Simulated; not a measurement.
**Optical spectrum of KF (Carobbiite), level by level**

Aim: to see which settings the spectrum of KF (Carobbiite) depends on, and what each costs.

Calculated with an electronic-structure code; DFT, PBE, plane-wave PAW, default files, scalar-relativistic, independent-particle optical response without local fields.

This is a report of a sequence of runs, with most program output left out.

**1. The structure**

The structure is cubic, space group Fm-3m (No. 225). Conventional cell: a = 5.344 Å, b = 5.344 Å, c = 5.344 Å, α = 90.00°, β = 90.00°, γ = 90.00°. K has 6 F at 2.67 Å nearest. Nearest to F lie 6 K at 2.67 Å. Farther neighbours and most contacts between anions are not listed.

**2. Spectrum**

With the density converged, the vertical transitions are summed over the zone.

input.yaml

```yaml
crystal:
  lattice:
    - [0.0, 2.67185, 2.67185]
    - [2.67185, 0.0, 2.67185]
    - [2.67185, 2.67185, 0.0]
  atoms:
    - { symbol: K, position: [0.0, 0.0, 0.0] }
    - { symbol: F, position: [0.5, 0.5, 0.5] }
kpoints:
  mp_grid: { grid: [7, 7, 7] }
scf:
  occupations: { method: fixed }
hamiltonian:
  xc: pbe
  pseudopotentials: { kind: paw }
output:
  optics:
    e_range: [0, 25]
    de: 0.05
    sigma: 0.1
    nscf_kmesh: { grid: [10, 10, 10] }
    bands: auto
```

Command:

```sh
$ dft run input.yaml --threads 2 --pin off --max-ram 5120MiB --backend cpu --events-out ev --progress --plain --runs-dir out
```

Run time: 8.1 s. Hardware: 2 threads of Intel Xeon Platinum 8488C (Sapphire Rapids), shared host; peak memory 0.67 GiB.

Numbers from this step:

* electronic dielectric constant ε∞, mean over x, y and z (by symmetry where fewer were run): 2.105
* absorption onset, first axis (α over 10⁴ cm⁻¹, or the direct gap if that lies higher): 6.181 eV
* main peak of Im epsilon, first axis: 21.28 eV
* least direct gap on the mesh: 6.181 eV
* bands summed: 39
* spectra valid up to: 46.09 eV
* program's estimate of the k-sum error in Im epsilon: 0.06 %
* electrons in the f-sum: 10.46

The Im ε, any direction has structure finer than the step of the table below, so its rows give means over 1 eV, whole bins alone (the curve runs from 0 to 25 eV). Peaks (eV: height): 10.4: 2.06, 11.8: 1.67, 13.6: 1.42, 15.1: 1.10, 18.8: 3.30, 21.3: 4.74, 22.9: 3.04.

The Im ε, any direction by photon energy; means over each step:

photon energy (eV), Im ε, any direction and a bar:
```
        5       0.00 
        6       0.06 #
        7       0.41 #####
        8       0.60 #######
        9       1.14 #############
       10       1.66 ###################
       11       0.85 #########
       12       1.16 #############
       13       1.03 ############
       14       0.74 ########
       15       0.53 ######
       16       0.67 ########
       17       0.42 #####
       18       1.19 #############
       19       2.63 #############################
       20       1.18 #############
       21       2.65 ##############################
       22       2.26 #########################
       23       2.68 ##############################
       24       1.55 #################
```

**3. Norm-conserving files**

Against step 2, at the same geometry, the potentials and the cutoff change.

Another family of potentials for the same physics.

This step: DFT, PBE, plane waves, norm-conserving files, scalar-relativistic, independent-particle optical response without local fields.

input.yaml: that of step 2 with these lines changed.

```diff
@@ -14,3 +14,3 @@
   xc: pbe
-  pseudopotentials: { kind: paw }
+  pseudopotentials: { kind: nc }
 output:
```

The cutoff isn't typed and follows the default for these files.

Run time: 14 s. Hardware: 2 threads; peak memory 0.8 GiB; 27 s of CPU time.

Numbers from this step:

| Quantity | Value |
| --- | --- |
| electronic dielectric constant ε∞, mean over x, y and z (by symmetry where fewer were run) | 2.112 |
| absorption onset, first axis (α over 10⁴ cm⁻¹, or the direct gap if that lies higher) | 6.173 eV |
| least direct gap on the mesh | 6.173 eV |
| spectra valid up to | 46.05 eV |
| electrons in the f-sum | 10.57 |

The Im ε has structure finer than the step of the table below, so its rows give means over 0.5 eV, whole bins alone (the curve runs from 0 to 25 eV). Peaks (eV: height): base run 10.40: 2.06, 11.80: 1.67, 13.55: 1.42, 15.05: 1.10, 18.80: 3.30, 21.30: 4.74, 22.85: 3.04; norm-conserving files 10.40: 2.05, 11.80: 1.66, 13.55: 1.42, 15.00: 1.10, 18.80: 3.33, 21.30: 4.86, 22.90: 3.13.

The runs together. Im ε against photon energy; means over each step:

| photon energy (eV) | base run | norm-conserving files |
| --- | --- | --- |
| 5.5 | 0 | 0 |
| 6.0 | 0.0182 | 0.0204 |
| 6.5 | 0.267 | 0.270 |
| 7.0 | 0.412 | 0.412 |
| 7.5 | 0.494 | 0.494 |
| 8.0 | 0.564 | 0.564 |
| 8.5 | 0.871 | 0.873 |
| 9.0 | 1.14 | 1.14 |
| 9.5 | 1.38 | 1.38 |
| 10.0 | 1.61 | 1.61 |
| 10.5 | 1.68 | 1.66 |
| 11.0 | 0.502 | 0.496 |
| 11.5 | 1.22 | 1.23 |
| 12.0 | 1.25 | 1.23 |
| 12.5 | 0.793 | 0.797 |
| 13.0 | 1.01 | 1.02 |
| 13.5 | 1.20 | 1.21 |
| 14.0 | 0.737 | 0.736 |
| 14.5 | 0.237 | 0.238 |
| 15.0 | 0.733 | 0.735 |
| 15.5 | 0.573 | 0.578 |
| 16.0 | 0.756 | 0.751 |
| 16.5 | 0.437 | 0.432 |
| 17.0 | 0.411 | 0.409 |
| 17.5 | 0.469 | 0.468 |
| 18.0 | 1.12 | 1.13 |
| 18.5 | 2.49 | 2.52 |
| 19.0 | 2.63 | 2.65 |
| 19.5 | 2.14 | 2.18 |
| 20.0 | 0.975 | 0.988 |
| 20.5 | 0.911 | 0.928 |
| 21.0 | 2.81 | 2.89 |
| 21.5 | 3.03 | 3.11 |
| 22.0 | 2.27 | 2.33 |
| 22.5 | 2.42 | 2.48 |
| 23.0 | 2.82 | 2.92 |
| 23.5 | 2.38 | 2.46 |
| 24.0 | 1.36 | 1.39 |
| 24.5 | 1.17 | 1.19 |

ε∞ stays at 2.11, the least direct gap hardly moves (6.181 to 6.173 eV), the onset hardly moves (6.181 to 6.173 eV) and the main peak stays at 21.3 eV, at 1.7 times the base run's time.

**4. A changed input**

In this try the input is made faulty on purpose, to show what that does.

This step: DFT, PBE, plane-wave PAW, default files, scalar-relativistic, independent-particle optical response without local fields.

input.yaml: that of step 3 with these lines changed.

```diff
@@ -12,5 +12,7 @@
   occupations: { method: fixed }
+  max_iter: 2
+  convergence: { accept_max_iter: true }
 hamiltonian:
   xc: pbe
-  pseudopotentials: { kind: nc }
+  pseudopotentials: { kind: paw }
 output:
```

It took 7.5 s on 2 threads; peak memory 0.66 GiB.

The run stopped without converging, so none of its numbers is a property of the system.

The fault put into the input: a ground state stopped after two or three iterations (scf.convergence = {"accept_max_iter": true}).

The cure is to go back to the base run's input.

**5. Bands of the ground state alone**

Transitions reach only as high as the empty bands summed, and the bands left out also lower the static response.

input.yaml: that of step 4 with these lines changed.

```diff
@@ -12,4 +12,3 @@
   occupations: { method: fixed }
-  max_iter: 2
-  convergence: { accept_max_iter: true }
+  n_extra_bands: 6
 hamiltonian:
@@ -23,2 +22,2 @@
     nscf_kmesh: { grid: [10, 10, 10] }
-    bands: auto
+    bands: scf
```

It took 3 s on 2 threads; peak memory 0.51 GiB.

This step gave:

| Property | Result |
| --- | --- |
| electronic dielectric constant ε∞, mean over x, y and z (by symmetry where fewer were run) | 1.855 |
| absorption onset, first axis (α over 10⁴ cm⁻¹, or the direct gap if that lies higher) | 6.181 eV |
| main peak of Im epsilon, first axis | 10.40 eV |
| least direct gap on the mesh | 6.181 eV |
| bands summed | 14 |
| spectra valid up to | 12.00 eV |
| program's estimate of the k-sum error in Im epsilon | 0.28 % |
| electrons in the f-sum | 6.057 |

The runs together. Im ε against photon energy; read off at these points:

```csv
photon energy (eV),base run,bands of the ground state alone
5.0,0,0
6.0,3.6e-4,3.8e-4
7.0,0.413,0.414
8.0,0.559,0.560
9.0,1.15,1.15
10.0,1.64,1.64
10.4,2.06,2.06
11.0,0.329,0.331
11.8,1.67,1.67
12.0,1.30,1.30
13.0,1.01,-
14.0,0.840,-
15.0,1.09,-
16.0,0.805,-
17.0,0.409,-
18.0,1.15,-
18.8,3.30,-
19.0,2.53,-
20.0,0.836,-
21.0,2.72,-
21.3,4.74,-
22.0,2.29,-
22.8,2.91,-
23.0,2.94,-
24.0,1.24,-
25.0,1.04,-
```

ε∞ goes from 2.11 to 1.86, the least direct gap stays at 6.18 eV and the onset stays at 6.18 eV, in 37 % of the base run's time. This run lacks the estimate for the higher bands; the summed bands alone gave 2.08 in the other.

**6. Spin-orbit coupling**

Spin-orbit coupling splits p, d and f bands, most on heavy atoms, and doubles the states to solve for.

This step: DFT, PBE, plane-wave PAW, default files, with spin-orbit coupling, independent-particle optical response without local fields.

input.yaml, the sections that differ from step 5:

```yaml
scf:
  occupations: { method: fixed }
hamiltonian:
  xc: pbe
  pseudopotentials: { kind: paw_fr }
magnetization:
  noncollinear: true
  spin_orbit: true
output:
  optics:
    e_range: [0, 15]
    de: 0.05
    sigma: 0.1
    nscf_kmesh: { grid: [10, 10, 10] }
    bands: { spectra_wanted_up_to: 15 }
# crystal, kpoints: as in step 5
```

It took 29 s on 2 threads; peak memory 0.9 GiB; 56 s of CPU time.

Numbers from this step:

* electronic dielectric constant ε∞, mean over x, y and z (by symmetry where fewer were run): 2.105
* absorption onset, first axis (α over 10⁴ cm⁻¹, or the direct gap if that lies higher): 6.170 eV
* least direct gap on the mesh: 6.161 eV
* bands summed: 39
* spectra valid up to: 23.01 eV
* program's estimate of the k-sum error in Im epsilon: 0.06 %
* electrons in the f-sum: 8.095

The runs together. Im ε against photon energy; read off at these points:

| photon energy (eV) | base run | spin-orbit coupling |
| --- | --- | --- |
| 5.0 | 0 | 0 |
| 6.0 | 3.6e-4 | 5.8e-4 |
| 7.0 | 0.413 | 0.413 |
| 8.0 | 0.559 | 0.559 |
| 9.0 | 1.15 | 1.15 |
| 10.0 | 1.64 | 1.64 |
| 10.4 | 2.06 | 2.05 |
| 11.0 | 0.329 | 0.333 |
| 11.8 | 1.67 | 1.67 |
| 12.0 | 1.30 | 1.29 |
| 13.0 | 1.01 | 1.01 |
| 14.0 | 0.840 | 0.834 |
| 15.0 | 1.09 | 1.08 |
| 16.0 | 0.805 | - |
| 17.0 | 0.409 | - |
| 18.0 | 1.15 | - |
| 18.8 | 3.30 | - |
| 19.0 | 2.53 | - |
| 20.0 | 0.836 | - |
| 21.0 | 2.72 | - |
| 21.3 | 4.74 | - |
| 22.0 | 2.29 | - |
| 22.8 | 2.91 | - |
| 23.0 | 2.94 | - |
| 24.0 | 1.24 | - |
| 25.0 | 1.04 | - |

ε∞ stays at 2.11, the least direct gap goes from 6.18 to 6.16 eV and the onset hardly moves (6.181 to 6.170 eV), at 3.6 times the base run's time.

**7. Functional LDA**

Another local or semilocal functional on the same cell shows how much of the result is the choice of functional.

This step: DFT, LDA, plane-wave PAW, default files, scalar-relativistic, independent-particle optical response without local fields.

input.yaml, the sections that differ from step 6:

```yaml
hamiltonian:
  xc: lda
  pseudopotentials: { kind: paw }
output:
  optics:
    e_range: [0, 25]
    de: 0.05
    sigma: 0.1
    nscf_kmesh: { grid: [10, 10, 10] }
    bands: auto
# crystal, kpoints, scf: as in step 6
# magnetization: removed
```

Elapsed: 7.7 s, on 2 threads; peak memory 0.67 GiB; 15 s of CPU time.

Read-outs, printed or worked out from the files:

| Quantity | Value |
| --- | --- |
| electronic dielectric constant ε∞, mean over x, y and z (by symmetry where fewer were run) | 2.167 |
| absorption onset, first axis (α over 10⁴ cm⁻¹, or the direct gap if that lies higher) | 5.808 eV |
| main peak of Im epsilon, first axis | 20.91 eV |
| least direct gap on the mesh | 5.808 eV |
| spectra valid up to | 45.75 eV |
| electrons in the f-sum | 10.44 |

The Im ε has structure finer than the step of the table below, so its rows give means over 1 eV, whole bins alone (the curve runs from 0 to 25 eV). Peaks (eV: height): base run 10.4: 2.06, 11.8: 1.67, 13.6: 1.42, 15.1: 1.10, 18.8: 3.30, 21.3: 4.74, 22.9: 3.04; functional LDA 10.2: 2.11, 11.7: 1.64, 13.5: 1.39, 14.8: 1.23, 18.2: 3.09, 20.9: 4.55, 22.5: 2.86.

The runs together. Table of Im ε by photon energy; means over each step:

```
photon energy (eV)  base run  functional LDA
                 5         0               0
                 6    0.0622           0.204
                 7     0.405           0.506
                 8     0.603           0.786
                 9      1.14            1.33
                10      1.66            1.72
                11     0.845           0.692
                12      1.16            1.09
                13      1.03            1.06
                14     0.740           0.762
                15     0.529           0.767
                16     0.671           0.678
                17     0.416           0.579
                18      1.19            2.31
                19      2.63            1.96
                20      1.18           0.904
                21      2.65            2.87
                22      2.26            2.35
                23      2.68            2.38
                24      1.55            1.34
```

ε∞ goes from 2.11 to 2.17, the least direct gap goes from 6.18 to 5.81 eV, the onset goes from 6.18 to 5.81 eV and the main peak goes from 21.3 to 20.9 eV, at about the same cost.

**8. Runs side by side**

Missteps, static runs and runs along another axis are left out of this table.

Times are for 2 threads of Intel Xeon Platinum 8488C (Sapphire Rapids), shared host. The runs compared:

| no. | run | electronic dielectric constant ε∞, mean over x, y and z (by symmetry where fewer were run) | absorption onset, first axis (α over 10⁴ cm⁻¹, or the direct gap if that lies higher) (eV) | least direct gap on the mesh (eV) | time | memory (GiB) |
| --- | --- | --- | --- | --- | --- | --- |
| 1 | spectrum | 2.105 | 6.181 | 6.181 | 8.1 s | 0.67 |
| 2 | norm-conserving files | 2.112 | 6.173 | 6.173 | 14 s | 0.8 |
| 3 | bands of the ground state alone | 1.855 | 6.181 | 6.181 | 3 s | 0.51 |
| 4 | spin-orbit coupling | 2.105 | 6.170 | 6.161 | 29 s | 0.9 |
| 5 | functional LDA | 2.167 | 5.808 | 5.808 | 7.7 s | 0.67 |

**9. What came out**

```
electronic dielectric constant ε∞, mean over x, y and z (by symmetry where fewer were run) (independent particles) : 2.11
absorption onset, first axis (α over 10⁴ cm⁻¹, or the direct gap if that lies higher)                              : 6.18 eV
main peak of Im epsilon, first axis                                                                                : 21.3 eV
```

ε∞, missteps apart, moves most in “bands of the ground state alone, against the summed bands alone” (-11 %) and “functional LDA” (+3 %). It changes by under 1 % in “norm-conserving files” and “spin-orbit coupling”. Absorption passes 10⁴ cm⁻¹ from the direct gap on, 6.18 eV, in the ultraviolet, so the visible is passed. Across the runs of step 8 the electronic dielectric constant ε∞, mean over x, y and z (by symmetry where fewer were run) runs from 1.86 (bands of the ground state alone) to 2.17 (functional LDA), while the wall time spans a factor of 9.8. Excitons and phonon-assisted transitions are missing, and so are local fields; PBE gaps are as a rule too small, which pulls the onset down and ε∞ up. In the base run ε includes the program's bounded estimate of what the bands above those summed add.

[Logs are printed without paths, hosts, clocks, repeated set-up lines and the standing remarks that a program may print on its own settings, such as how far it seeks lower states.]

[Hosts, paths, dates, database ids (printed as entryN), source tags and the programs' standing remarks are cut or masked in the printed files.]
